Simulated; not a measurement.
Consider TiS2 (P-3m1).

The database entry behind the starting cell is an old determination (1949), so it need not match the best structure at ambient conditions.

It takes space group P-3m1 (No. 164, trigonal). Conventional cell: a = 3.412 Å, b = 3.412 Å, c = 5.695 Å, α = 90.00°, β = 90.00°, γ = 120.00°. Ti has 6 S at 2.43 Å nearest. S has 3 Ti at 2.43 Å nearest. Farther neighbours and most contacts between anions are not listed.

```
Ti S
1.0
     2.41265    0.00000   -2.41265
    -2.41265    2.41265    0.00000
     3.28801    3.28801    3.28801
Ti S
1 2
Direct
  0.00000 0.00000 0.00000
  0.33333 0.66667 0.25000
  0.66667 0.33333 0.75000
```

The cell and positions come from the Crystallography Open Database and are kept as given unless a step says otherwise. The program's search for lower electronic states was switched off, so nothing shows that the state found is the lowest. PAW set soft_2, made with PBE.

A constrained-RPA run (non-magnetic LDA; Ti d + anion p, bands v6 to c5, 6×6×4 mesh, medium accuracy) builds 11 functions on bands 9.6 eV wide, with 12.0 electrons in the window. The bare on-site interaction is 16.9 eV and the bare J 0.58 eV.

Q: What U and J survive the screening?

On the Ti d shell, U = 8.72 eV (51 % of the bare value), U′ = 7.75 eV, J = 0.47 eV.

The parent state is non-magnetic and the interaction static (zero frequency); U depends on the window and the orbitals, so it belongs to this model alone. A window that holds the anion p bands defines a model with explicit ligands; its U belongs to that model and is not the U of DFT+U.

Measured cost: 14 min on 8 threads of Arm Neoverse V1, shared host (SCF and constrained RPA, LDA, TiS2, 3 atoms, k-mesh 12×12×4, cutoff 420 eV, screening k-mesh 6×6×4).

[Paths, hosts, dates, memory and timing lines, banners, echoed tables and standing remarks are left out of the program output.]

[Logs are printed without paths, hosts, clocks, repeated set-up lines and the standing remarks that a program may print on its own settings, such as how far it seeks lower states.]

[Runs of the session that timed out or met a known fault of the program may be left out.]

[Hosts, paths, dates, database ids (printed as entryN), source tags and the programs' standing remarks are cut or masked in the printed files.]
